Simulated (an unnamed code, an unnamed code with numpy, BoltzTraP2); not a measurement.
# H: Seebeck coefficient, 600 K against p-type doping, fitted and tested on a withheld row

System: H, 4 H in the cell, space group Cmcm. Cell as run: a = 3.299, b = 3.299, c = 7.029 Å, angles 90.0, 90.0, 113.2°, 4 atoms. From the study “Band extrema and thermoelectric coefficients of H”.

Method: DFT PBEsol, scalar-relativistic, plane waves, PAW (unnamed code). Settings shared by all rows: cutoff 420 eV. Semilocal functionals usually give gaps that are too small, and light masses that are too light along with them.

Boltzmann transport in rigid bands with a constant relaxation time, without phonon drag. Mean of the diagonal.

The table, with one value held back:

```
p-type doping (cm⁻³)  Seebeck coefficient, 600 K (μV/K)
            1.000e17                             1003.1
            1.000e18                                  ?
            3.000e18                              710.0
            1.000e19                              606.3
            3.000e19                              511.8
            1.000e20                              408.6
            3.000e20                              315.5
            1.000e21                              217.2
```

Q: What Seebeck coefficient, 600 K should the row at p-type doping = 1.000e18 cm⁻³ hold? Fit a suitable law to the other rows.

**Law.** For a non-degenerate semiconductor the Seebeck coefficient moves by (k/e) ln 10 = 198 μV/K for each decade of carriers, a straight line in log10 n. Only rows with |S| over 200 μV/K (a picked bound, near the onset of degeneracy) and past any maximum of |S| are used. In symbols, S = c0 + c1 log10 n, with Seebeck coefficient, 600 K in μV/K.

**Fit.** Least squares on 7 rows: the means are 19.3473 for log10 n and 538.929 for the value; the sums about the means are Sxx = 10.8383 and Sxy = -2134.54. So c1 = Sxy/Sxx = -196.944 and c0 = 538.929 − c1 × 19.3473 = 4349.26.

```
p-type doping (cm⁻³)  log10 n  computed      fit  computed − fit
            1.000e17       17    1003.1  1001.21            1.89
            3.000e18   18.477     710.0   710.33           -0.33
            1.000e19       19     606.3   607.32           -1.02
            3.000e19   19.477     511.8   513.38           -1.58
            1.000e20       20     408.6   410.38           -1.78
            3.000e20   20.477     315.5   316.44           -0.94
            1.000e21       21     217.2   213.44            3.76
```

The slope is -197 μV/K a decade, 99 % of the non-degenerate 198.

**Prediction.** At p-type doping = 1.000e18 cm⁻³, log10 n = 18, so the law predicts 804.27 μV/K. The computed value is 804.7 μV/K, 0.43 above the prediction (0.1 % of it). The row lies between fitted rows, so this is an interpolation. The miss is smaller than the rms residual of the fit, 1.91.

Measured cost of this study's runs, whether or not they are used above (unnamed code, PBEsol, H, 4 atoms, cutoff 420 eV), all on 2 threads of Arm Neoverse V1, shared host:

| run | k-mesh | dense mesh | runs | wall time |
| --- | --- | --- | --- | --- |
| SCF | 6×6×4 | – | 1 | 1 s |
| cell relaxation | 8×8×4 | – | 3 | 11 to 14 s each |
| SCF | 8×8×4 | – | 1 | 1.7 s |
| SCF, dense-mesh levels and bands, from a saved state | 8×8×4 | 16×16×8 | 1 | 5 s |
| SCF and states at listed k-points, from a saved state | 8×8×4 | – | 1 | 3.1 s |

[Launcher and loader lines and one remark on files are left out of these logs.]

[Logs are printed without paths, hosts, clocks, repeated set-up lines and the standing remarks that a program may print on its own settings, such as how far it seeks lower states.]

[Hosts, paths, dates, database ids (printed as entryN), source tags and the programs' standing remarks are cut or masked in the printed files.]
